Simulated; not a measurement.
## SrTiO3 (Tausonite): G0W0 under other settings

A base run on SrTiO3 (Tausonite), then changed inputs.

Main program and level: unnamed code; G0W0 on PBE, plane waves, norm-conserving pseudopotentials.

### Step 1. The structure

Symmetry: Pm-3m, No. 221, cubic system. The conventional cell has a = 3.905 Å, b = 3.905 Å, c = 3.905 Å, α = 90.00°, β = 90.00°, γ = 90.00°. Sr has 12 O at 2.76 Å nearest. Nearest to Ti lie 6 O at 1.95 Å. Nearest to O lie 2 Ti at 1.95 Å and 4 Sr at 2.76 Å. Farther neighbours and most contacts between anions are not listed.

The cell and positions come from the Crystallography Open Database and are kept as given unless a step says otherwise.

### Step 2. The base run: 4×4×4 mesh, 135 empty bands, screening to 100 eV, norm-conserving files

G0W0 replaces the xc potential by the self-energy, built once from these orbitals. Only a window of levels is corrected, while the sums run over the empty bands that the input names. This step takes norm-conserving files.

Input file input.yaml:

```yaml
crystal:
  lattice:
    - [3.90528, 0.0, 0.0]
    - [0.0, 3.90528, 0.0]
    - [0.0, 0.0, 3.90528]
  atoms:
    - { symbol: Sr, position: [0.5, 0.5, 0.5] }
    - { symbol: Ti, position: [0.0, 0.0, 0.0] }
    - { symbol: O, position: [0.5, 0.0, 0.0] }
    - { symbol: O, position: [0.0, 0.5, 0.0] }
    - { symbol: O, position: [0.0, 0.0, 0.5] }
kpoints:
  mp_grid: { grid: [4, 4, 4] }
hamiltonian:
  xc: pbe
  pseudopotentials: { kind: nc }
scf:
  occupations: { method: fixed }
gw:
  n_empty_bands: 135
  ecut_chi: 100
  qp_bands: [v2, c2]
  qp_kpoints: band_edges
  screening: { model: contour_deformation }
```

Launch:

```console
> dft run input.yaml --threads 2 --pin off --max-ram 73728MiB --backend cuda --events-out ev --progress --plain --runs-dir out --devices 1 --max-vram 13GiB
```

Numbers of over 12 decimals in the logs are rounded to 6 here.

The program printed:

```text
GPUs: using 1 of 1 available (devices: 1).
Engine: dft, x86_64-unknown-linux-gnu
Pseudopotentials: kind: nc
Pseudopotential: Sr, nc, valence charge 10, recommended cutoff 925.187132 eV (normal), Sr.nc.paw (PseudoDojo's, or run here from an input of PseudoDojo's: the run reads no file of this project's for it)
Pseudopotential: Ti, nc, valence charge 12, recommended cutoff 1155 eV (normal), Ti.nc.paw
Pseudopotential: O, nc, valence charge 6, recommended cutoff 1240 eV (normal), O.nc.paw
Functional definition: PBE
  parameter kappa = 0.804
  parameter beta = 0.066725
  exchange = pbe_x(kappa = kappa, mu = beta*pi^2/3)
  correlation = pbe_c(beta = beta)
device memory: the entry about to start is reckoned to put 1.3 GiB on a device that reports 53.5 GiB free (of which the cap on the GPU budget leaves the run 13.0 GiB)
GPU FFT provider: cuFFT
GPU libraries: cuBLAS 13.8.2, cuFFT 12.4.0, cuSOLVER 12.3.4
Crystal: 5 atoms, lattice volume = 59.560 Å³
Basis set: ecut = 1240 eV, 5887 PW (Γ)
Bands: 25, of which v1, the nominal top of the filled ones, is band 20 counted from 1 (19 counted from 0)
Symmetry: 48 space group operations
Space group: Pm-3m (ITA 221), of the structure as read, at distance tolerance 3.9e-5 Å
k-points: 10 of 64
Non-local potential: Sr, projectors of the file, l = 0: 2, l = 1: 2, l = 2: 2
Non-local potential: Ti, projectors of the file, l = 0: 2, l = 1: 2, l = 2: 2
Non-local potential: O, projectors of the file, l = 0: 2, l = 1: 2, l = 2: 1
Initial density: superposition of atomic densities (chi_scale 0.1, normalization cell, long waves kept (reshape's long-wave potential 0.00 eV rms))
Initial wavefunctions: pseudopotential atomic-orbital guess
GPU buffer pool allocated for 91125 grid points (all kernels)
GPU transforms: local potential and band sums: pruned to the plane-wave sphere, on 45×45×45
Functional: x = pbe(κ = 0.804, μ = 0.219515), c = pbe(β = 0.066725)
SCF iter   1: F=—  HF=-3951.236359 eV  |F-HF|=—  |Δ(HF+E_count)|=         —  Δρ=5.01e-2  dr2=1.42e0  ethr=3.10e-3  ⟨swp⟩=4.9  Hψ=1059  notcnv=0  defer=24
preconditioner: auto → Resta (q_TF=auto, 2.553 Å⁻¹)  ε∞=5.2  [insulator: Δε(μ)=2.262 eV  Ē_g=12.903 eV  n_scr=18 (ndim 8)  ℏωp=26.4 eV  f_vac=0.000  ε∞_Penn≈5.2]
SCF iter   2: F=—  HF=-3950.939566 eV  |F-HF|=—  |Δ(HF+E_count)|=   2.97e-1  Δρ=2.96e-2  dr2=4.00e-1  ethr=3.10e-3  ⟨swp⟩=3.0  Hψ=393  notcnv=0  defer=22
SCF iter   3: F=—  HF=-3950.910243 eV  |F-HF|=—  |Δ(HF+E_count)|=   2.93e-2  Δρ=2.16e-2  dr2=2.63e-1  ethr=1.00e-3  ⟨swp⟩=2.7  Hψ=481  notcnv=0  defer=22
SCF iter   4: F=—  HF=-3950.869163 eV  |F-HF|=—  |Δ(HF+E_count)|=   4.11e-2  Δρ=4.31e-3  dr2=6.89e-3  ethr=6.58e-4  ⟨swp⟩=3.7  Hψ=497  notcnv=0  defer=24
[...]
E_band       = -203.545877
  E_kinetic    = 1836.834880
  E_local      = -2791.808990  (includes V_loc(G=0)·N_el)
  E_nonlocal   = -83.905608
  E_hartree    = 832.012253
  E_xc         = -852.911464
  E_vxc        = -828.692226  (∫ρ·V_xc dr)
  E_ewald      = -2891.094941
  E_smearing   = -0.000000  (= −TS)
  E_closure    = -0.000000  (closes the sum)
  Σ components = -3950.873871   (vs F -3950.873871, Δ=0.00e0)
--- Band table (eV; the first three rows and the last of 10) ---
  k-point 0: bands = [... 16 lower, 8.8628, 9.6837, 9.6837, 9.6837, 11.9028, 11.9028, 11.9028, 14.3736, ... 1 higher]
  k-point 1: bands = [... 16 lower, 8.3706, 8.4288, 9.4426, 9.4426, 11.9837, 12.9627, 12.9627, 14.3830, ... 1 higher]
  k-point 2: bands = [... 16 lower, 7.6844, 8.0611, 9.3090, 9.3090, 12.0686, 13.8294, 13.8294, 14.3886, ... 1 higher]
  k-point 9: bands = [... 16 lower, 6.3079, 10.0342, 10.0342, 10.0342, 14.5141, 14.5141, 14.5141, 17.0116, ... 1 higher]
--- G₀W₀: contour deformation, 6 samples at zero and on the imaginary axis and 2 off it, 64 q-points, 135 empty bands' worth ---
  eigenvalues of the whole cell's RPA ε∞ on this k-mesh (on a slab, of 1 + 4πα/V) = 6.5724, 6.5724, 6.5724; static W/v taken at q = 0 is 0.152152
  bands read: the sum over 155 bands ends inside a degenerate multiplet in 1 slot, whose members it reads at an even weight; the widest, k=8: bands 155 to 156 (counted from 1) at 1/2 each
  gw.qp_kpoints: band_edges: 6 of 10 stored k-points solved, in 1 pass; an edge of the gap read off the rows below is read off those points alone
    valence top: of the k-points left out ik 7 came nearest to being solved in a further pass, in band 20 (counted from 1, as in the quasiparticle table): it holds the edge there only if its correction is more favourable than any solved in that band by at least 0.516 eV; those differ by 0.043 eV
    conduction bottom: of the k-points left out ik 3 came nearest to being solved in a further pass, in band 21 (counted from 1, as in the quasiparticle table): it holds the edge there only if its correction is more favourable than any solved in that band by at least 1.018 eV; those differ by 0.102 eV
    ik  band        ε_KS         Σx   Σc(E_QP)       V_xc       Z   E_QP_lin       E_QP  E_QP is
     0    19      9.6837   -26.4043     4.6855   -21.5134  0.7288     9.4775     9.4784  root
     0    20      9.6837   -26.4043     4.6855   -21.5134  0.7288     9.4775     9.4784  root
     0    21     11.9028   -12.5846    -6.3386   -20.2541  0.7398    13.2742    13.2337  root
     0    22     11.9028   -12.5846    -6.3386   -20.2541  0.7398    13.2742    13.2337  root
     1    19      9.4426   -26.1454     4.6673   -21.2544  0.7268     9.2179     9.2190  root
     1    20      9.4426   -26.1454     4.6673   -21.2544  0.7268     9.2179     9.2190  root
     1    21     11.9837   -12.7376    -6.4491   -20.5403  0.7367    13.3806    13.3373  root
     1    22     12.9627   -14.1885    -6.2973   -21.8430  0.7172    14.3706    14.3199  root
[...]
9    19     10.0342   -26.0990     4.8648   -21.0230  0.7206     9.8221     9.8230  root
     9    20     10.0342   -26.0990     4.8648   -21.0230  0.7206     9.8221     9.8230  root
     9    21     14.5141   -14.4864    -7.8536   -23.7729  0.6710    16.0345    15.9470  root
     9    22     14.5141   -14.4864    -7.8536   -23.7729  0.6710    16.0345    15.9470  root
[key lines of the parts left out:]
SCF converged after 8 iterations
Free energy (F): -3950.873871 eV
Fermi energy:    10.034209 eV
```

Run time: 6.6 s. Hardware: 1 × NVIDIA H100 80GB HBM3 (shared by 6 runs) with 2 threads of AMD EPYC 7R13 (Zen 3), shared host; peak memory 1.3 GiB.

The column dr2 measures how far the density is from self-consistency, as an energy; F and HF (Harris–Foulkes) agree once it is small.

Numbers from this step:

```yaml
bands_summed: 155
rpa_eps_infinity_on_this_mesh_eigenvalues: 6.572, 6.572, 6.572
plane_waves_in_the_screening_matrix: 147
q_points_in_the_mesh: 64
g0w0_gap_on_the_mesh: 3.411 eV
k_of_the_valence_top: -0.5, -0.5, -0.5
k_of_the_conduction_bottom: 0, 0, 0
starting_gap_on_the_mesh: 1.869 eV
z_at_the_valence_top: 0.7206
z_at_the_conduction_bottom: 0.7398
least_direct_g0w0_gap_on_the_computed_points: 3.755 eV
```

The gap on the mesh goes from 1.87 eV to 3.41 eV, a correction of +1.54 eV. Between the two edge states, bare exchange in place of the xc potential would open the gap by 12.75 eV, and correlation takes back 11.20 eV.

### Step 3. Variant: static remainder

input.yaml, as its differences from that of step 2:

```diff
@@ -19,3 +19,3 @@
 gw:
-  n_empty_bands: 135
+  n_empty_bands: 62
   ecut_chi: 100
@@ -24 +24,2 @@
   screening: { model: contour_deformation }
+  static_remainder: true
```

The program printed:

```text
Warning: gw takes pair_densities: pseudo, which can misplace gaps by tens of per cent, since gw.static_remainder lacks the terms of the atoms
GPUs: using 1 of 1 available (devices: 1).
[...]
GPU FFT provider: cuFFT
GPU libraries: cuBLAS 13.8.2, cuFFT 12.4.0, cuSOLVER 12.3.4
Crystal: 5 atoms, lattice volume = 59.560 Å³
Basis set: ecut = 1240 eV, 5887 PW (Γ)
Bands: 25, of which v1, the nominal top of the filled ones, is band 20 counted from 1 (19 counted from 0)
[... 1 set-up line as in the run before ...]
[...]
k-points: 10 of 64
[...]
GPU buffer pool allocated for 91125 grid points (all kernels)
[...]
SCF iter   1: F=—  HF=-3951.236359 eV  |F-HF|=—  |Δ(HF+E_count)|=         —  Δρ=5.01e-2  dr2=1.42e0  ethr=3.10e-3  ⟨swp⟩=4.9  Hψ=1059  notcnv=0  defer=24
[...]
SCF iter   8: F=-3950.873871 eV  HF=-3950.873871 eV  |F-HF|=6.70e-9  |Δ(HF+E_count)|=   3.15e-7  Δρ=5.87e-6  dr2=1.31e-8  ethr=2.50e-10  ⟨swp⟩=15.0  Hψ=1474  notcnv=0
SCF 1 converged in 8 iterations: F = -3950.873871 eV  dr2 = 1.31e-8
[...]
NSCF: frozen V_eff on 10 k-points, pencils in batches of 32, up to order 100
[...]
NSCF: frozen V_eff on 10 k-points
G₀W₀ screening: q 1/10
[... further progress lines ...]
SCF converged after 8 iterations
Free energy (F): -3950.873871 eV
[...]
Internal energy: -3950.873871 eV  (E = F + TS)
E sigma→0 (E₀):  -3950.873871 eV
Fermi energy:    10.034209 eV
[...]
--- Band table (eV; the first three rows and the last of 10) ---
  k-point 0: bands = [... 16 lower, 8.8628, 9.6837, 9.6837, 9.6837, 11.9028, 11.9028, 11.9028, 14.3736, ... 1 higher]
  k-point 1: bands = [... 16 lower, 8.3706, 8.4288, 9.4426, 9.4426, 11.9837, 12.9627, 12.9627, 14.3830, ... 1 higher]
  k-point 2: bands = [... 16 lower, 7.6844, 8.0611, 9.3090, 9.3090, 12.0686, 13.8294, 13.8294, 14.3886, ... 1 higher]
  k-point 9: bands = [... 16 lower, 6.3079, 10.0342, 10.0342, 10.0342, 14.5141, 14.5141, 14.5141, 17.0116, ... 1 higher]
[...]
static-remainder magnitude (band-truncation diagnostic): 1.6949 eV
[...]
0    19      9.6837   -25.5099     4.3963   -20.6928  0.7293     9.2592     9.2628  root
     0    20      9.6837   -25.5099     4.3963   -20.6928  0.7293     9.2592     9.2628  root
     0    21     11.9028   -11.5908    -6.5493   -19.1583  0.7402    12.9430    12.9210  root
     0    22     11.9028   -11.5908    -6.5493   -19.1583  0.7402    12.9430    12.9210  root
     1    19      9.4426   -25.2762     4.3885   -20.4532  0.7273     9.0040     9.0081  root
     1    20      9.4426   -25.2762     4.3885   -20.4532  0.7273     9.0040     9.0081  root
     1    21     11.9837   -11.7267    -6.6648   -19.4254  0.7371    13.0408    13.0176  root
     1    22     12.9627   -13.0768    -6.5456   -20.6492  0.7174    14.0161    13.9894  root
[...]
9    19     10.0342   -25.3405     4.5964   -20.3445  0.7211     9.6313     9.6347  root
     9    20     10.0342   -25.3405     4.5964   -20.3445  0.7211     9.6313     9.6347  root
     9    21     14.5141   -13.1223    -8.1127   -22.3067  0.6709    15.6301    15.5859  root
     9    22     14.5141   -13.1223    -8.1127   -22.3067  0.6709    15.6301    15.5859  root
```

Elapsed: 7.6 s, on 1 × NVIDIA H100 80GB HBM3 (shared by 6 runs) with 2 threads; peak memory 1.1 GiB.

Against the base:

```tsv
setting	base	variant
empty bands	135	62
static remainder	-	true
```

```tsv
quantity	variant	base
starting gap on the mesh	1.869	1.869
G0W0 gap on the mesh	3.286	3.411
least direct G0W0 gap on the computed points	3.658	3.755
Z at the valence top	0.721	0.721
Z at the conduction bottom	0.740	0.740
```

### Step 4. Summary of results

* base: 3.41 eV, 6.6 s
* static remainder: 3.29 eV, 7.6 s

**Reading.** Static remainder: the gap moves by −0.12 eV; such settings are too crude to quote. The variant differs from the base in empty bands and static remainder together, so the change can't be laid to one of them. This option needs pseudo pair densities, which the log warns can misplace gaps. All runs here use a coarse mesh and modest cutoffs; they test settings and are not final values. The 4×4×4 mesh is coarse for this cell (its supercell is 16 Å along the shortest edge). The RPA ε∞ on it, from the PBE start, is 6.57; such meshes misread the long-range screening, most where the gap is narrow. This is the ideal cubic cell; many perovskites, halides above all, are cubic only on average, and local tilts or off-centring can widen the gap. The many-body steps are scalar-relativistic: spin-orbit coupling is not in them.

[Paths, hosts, dates, memory and timing lines, banners, echoed tables and standing remarks are left out of the program output.]

[Logs are printed without paths, hosts, clocks, repeated set-up lines and the standing remarks that a program may print on its own settings, such as how far it seeks lower states.]

[Runs of the session that timed out or met a known fault of the program may be left out.]

[Cells called generated may have been cut or substituted from an entry of the Crystallography Open Database or the Materials Project.]

[Hosts, paths, dates, database ids (printed as entryN), source tags and the programs' standing remarks are cut or masked in the printed files.]
